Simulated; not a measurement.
## Screening in CuCl (Nantokite)

How strongly does CuCl (Nantokite) screen? Routes: perturbation theory, a sum over states and the RPA step of G0W0.

Calculated with an electronic-structure code; linear response on PBE, plane waves, PAW.

Report form: the programs' logs are mostly left out.

The database entry behind the starting cell differs from later determinations by our own check (0.1 to 0.3 % short, probably kX units), so it need not match the best structure at ambient conditions.

In doubt: one-shot GW on d or f shells is unsure (step 4), so the values of those runs are not to be relied on.

**1. The starting structure**

The structure is cubic, space group F-43m (No. 216). The conventional cell has a = 5.406 Å, b = 5.406 Å, c = 5.406 Å, α = 90.00°, β = 90.00°, γ = 90.00°. Nearest to Cu lie 4 Cl at 2.34 Å. Nearest to Cl lie 4 Cu at 2.34 Å. Farther neighbours and most contacts between anions are not listed.

The cell and positions come from the Crystallography Open Database and are kept as given unless a step says otherwise.

**2. Response to a homogeneous field**

ε∞ sets how strongly the crystal screens. Perturbation theory gives it with local fields and without a sum over empty bands.

This step: dielectric response by perturbation theory, PBE, plane waves, PAW; PAW set soft_1.

Input file input.yaml:

```yaml
crystal:
  lattice:
    - [0.0, 2.70285, 2.70285]
    - [2.70285, 0.0, 2.70285]
    - [2.70285, 2.70285, 0.0]
  atoms:
    - { symbol: Cu, position: [0.0, 0.0, 0.0] }
    - { symbol: Cl, position: [0.25, 0.25, 0.25] }
kpoints:
  mp_grid: { grid: [6, 6, 6] }
hamiltonian:
  xc: pbe
  pseudopotentials: { kind: paw, paw: { folder: soft_1 } }
scf:
  occupations: { method: fixed }
dielectric: {}
```

Run with:

```sh
> dft run input.yaml --threads 3 --pin off --max-ram 92160MiB --backend cuda --events-out ev --progress --plain --runs-dir out --devices 1 --max-vram 13GiB
```

Elapsed: 21 s, on 1 × NVIDIA H100 80GB HBM3 (shared by 6 runs) with 3 threads of AMD EPYC 7R13 (Zen 3), shared host; peak memory 1.1 GiB.

Numbers from this step:

```yaml
stated_error_of_eps_infinity: 0.013
```

One over ε∞ averages 0.19, somewhat under the quarter of exact exchange in PBE0.

High-frequency dielectric tensor:

```
5.26 0.00 0.00
0.00 5.26 0.00
0.00 0.00 5.26
```

Born effective charge (e), principal values of the symmetric part by kind of site:

```
atom  atoms with these values    low  middle   high   mean
 Cu1                        1   1.12    1.12   1.12   1.12
 Cl2                        1  -1.12   -1.12  -1.12  -1.12
```

In full for Cl2:

```
-1.12  0.00  0.00
 0.00 -1.12  0.00
 0.00  0.00 -1.12
```

**3. Independent-particle spectrum**

The independent-particle spectrum shows where the oscillator strength lies, before excitons and local fields.

This step: independent-particle optics on PBE, plane waves, PAW; PAW set soft_1.

input.yaml, the sections that differ from step 2:

```yaml
kpoints:
  mp_grid: { grid: [8, 8, 8] }
scf:
  occupations: { method: fixed }
  n_extra_bands: 27
output:
  optics: { e_range: [0, 25], de: 0.1, sigma: 0.2 }
# crystal, hamiltonian: as in step 2
# dielectric: removed
```

It took 18 s on 1 × NVIDIA H100 80GB HBM3 (shared by 6 runs) with 3 threads; peak memory 1.2 GiB.

This step gave:

```
ε∞ without local fields (xx, yy, zz)                                   : 5.590, 5.590, 5.590
electrons in the f-sum (xx, yy, zz)                                    : 10.78, 10.78, 10.78
bands in the explicit sum (the static value is completed to all bands) : 40
```

The sum gives ε∞ = 5.59 without local fields.

The ε₂, xx=yy=zz has structure finer than the step of the table below, so its rows give means over 1 eV, whole bins alone (the curve runs from 0 to 25 eV). Peaks (eV: height): 6.2: 5.30, 8.6: 5.95, 12.1: 4.56.

Independent particles, no local fields, Gaussian width 0.2 eV. ε₂, xx=yy=zz against photon energy; means over each step:

```
photon energy (eV)  ε₂, xx=yy=zz
                 1         0.955
                 2         0.876
                 3          1.09
                 4          1.54
                 5          2.68
                 6          4.56
                 7          4.23
                 8          5.59
                 9          5.09
                10          3.74
                11          2.94
                12          3.46
                13          1.94
                14          1.42
                15          1.15
                16          1.04
                17         0.942
                18         0.922
                19         0.806
                20         0.622
                21         0.437
                22         0.383
                23         0.332
                24         0.221
```

The loss function, xx=yy=zz has structure finer than the step of the table below, so its rows give means over 1 eV, whole bins alone (the curve runs from 0 to 25 eV). Peaks (eV: height): 18.4: 1.53, 21.0: 2.29, 23.2: 2.22.

Independent particles, no local fields, Gaussian width 0.2 eV. The loss function, xx=yy=zz by photon energy; means over each step:

```
photon energy (eV)  loss function, xx=yy=zz
                 1                   0.0333
                 2                   0.0352
                 3                   0.0382
                 4                   0.0472
                 5                   0.0709
                 6                   0.0996
                 7                    0.128
                 8                    0.147
                 9                    0.197
                10                    0.268
                11                    0.345
                12                    0.271
                13                    0.419
                14                    0.614
                15                    0.833
                16                    0.957
                17                     1.05
                18                     1.11
                19                     1.22
                20                     1.61
                21                     2.15
                22                     1.97
                23                     2.01
                24                     1.33
```

**4. RPA screening from the G0W0 run**

Now the one-shot GW correction: screening in the RPA, then the self-energy of the levels asked for. This step takes PAW set soft_1 files.

This step: G0W0 on PBE, plane waves, PAW; PAW set soft_1.

input.yaml, the sections that differ from step 3:

```yaml
kpoints:
  mp_grid: { grid: [6, 6, 6] }
scf:
  occupations: { method: fixed }
gw:
  n_empty_bands: 253
  ecut_chi: 200.0
  qp_bands: [v2, c2]
  qp_kpoints: band_edges
  screening: { model: contour_deformation }
# crystal, hamiltonian: as in step 3
# output: removed
```

Wall time 24 s (1 × NVIDIA H100 80GB HBM3 (shared by 6 runs) with 3 threads); peak memory 1.3 GiB; 32 s of CPU time.

This step gave:

```yaml
bands_summed: 266
rpa_eps_infinity_on_this_mesh_eigenvalues: 7.162, 7.162, 7.162
plane_waves_in_the_screening_matrix: 259
g0w0_gap_on_the_mesh: 1.608 eV
k_of_the_valence_top: 0, 0, 0
k_of_the_conduction_bottom: 0, 0, 0
starting_gap_on_the_mesh: 0.5408 eV
least_direct_g0w0_gap_on_the_computed_points: 1.608 eV
```

The gap on the mesh goes from 0.54 eV to 1.61 eV, a correction of +1.07 eV. The program marks an edge row as in doubt. Between the two edge states, bare exchange in place of the xc potential would open the gap by 12.10 eV, and correlation takes back 11.03 eV.

Mean over the mesh in bins of 0.25 1/Å. Table of static inverse dielectric function, diagonal by length of q+G:

length of q+G (Å⁻¹), static inverse dielectric function, diagonal and a bar from the least value:
```
     0.34      0.248 
     0.49      0.274 #
     0.77      0.337 ####
     1.00      0.394 ######
     1.21      0.446 ########
     1.48      0.511 ###########
     1.75      0.575 #############
     2.01      0.636 ################
     2.26      0.690 ##################
     2.51      0.736 ####################
     2.77      0.776 #####################
     3.02      0.810 #######################
     3.27      0.837 ########################
     3.51      0.860 #########################
     3.75      0.880 ##########################
     4.00      0.898 ##########################
     4.25      0.913 ###########################
     4.50      0.926 ############################
     4.75      0.937 ############################
     5.01      0.947 ############################
     5.25      0.955 #############################
     5.50      0.962 #############################
     5.75      0.967 #############################
     6.00      0.972 #############################
     6.25      0.977 ##############################
     6.50      0.980 ##############################
     6.75      0.983 ##############################
     7.00      0.986 ##############################
     7.18      0.988 ##############################
```

**5. The values together**

Times are wall times on 1 × NVIDIA H100 80GB HBM3 (shared by 6 runs) with 3 threads of AMD EPYC 7R13 (Zen 3), shared host, good to a factor of about two.

```
                                          method                            mesh  ε∞, low  middle  high  mean  time
perturbation theory (local fields and xc kernel)  6×6×6 (response on 512 points)     5.26    5.26  5.26  5.26  21 s
               sum over states (no local fields)                           8×8×8     5.59    5.59  5.59  5.59  18 s
           RPA with local fields, on the GW mesh                           6×6×6     7.16    7.16  7.16  7.16  24 s
```

**6. Outcome**

```yaml
perturbation_theory_local_fields_and_xc_kernel: 5.26, 5.26, 5.26
sum_over_states_no_local_fields: 5.59, 5.59, 5.59
rpa_with_local_fields_on_the_gw_mesh: 7.16, 7.16, 7.16
```

In words: Mean Born effective charge: Cu1 1.12, Cl2 -1.12 e. Distinct peaks of the ε₂, xx=yy=zz stand at 6.2, 8.6 and 12.1 eV; the one at 8.6 eV is strongest. Distinct peaks of the loss function, xx=yy=zz stand at 18.4, 21.0 and 23.2 eV; the one at 21 eV is strongest. The sum without local fields gives 5.59 in the mean against 5.26 by perturbation theory; local fields lower ε∞ and the xc kernel gives part of it back, though the sum also carries the error of its own mesh. The RPA values on the 6×6×6 mesh average 1.36 times those of perturbation theory (means 7.16 and 5.26). Without the xc kernel RPA should lie a little lower; it lies higher here. Perturbation theory sums its response on a denser mesh of its own, so the coarser sum of the GW run is the likely cause. PBE usually puts the gap too low, which tends to raise ε∞. Ions are clamped, so the lattice part of the static constant is not in these numbers.

[Paths, hosts, dates, memory and timing lines, banners, echoed tables and standing remarks are left out of the program output.]

[Logs are printed without paths, hosts, clocks, repeated set-up lines and the standing remarks that a program may print on its own settings, such as how far it seeks lower states.]

[Runs of the session that timed out or met a known fault of the program may be left out.]

[Cells called generated may have been cut or substituted from an entry of the Crystallography Open Database or the Materials Project.]

[Hosts, paths, dates, database ids (printed as entryN), source tags and the programs' standing remarks are cut or masked in the printed files.]
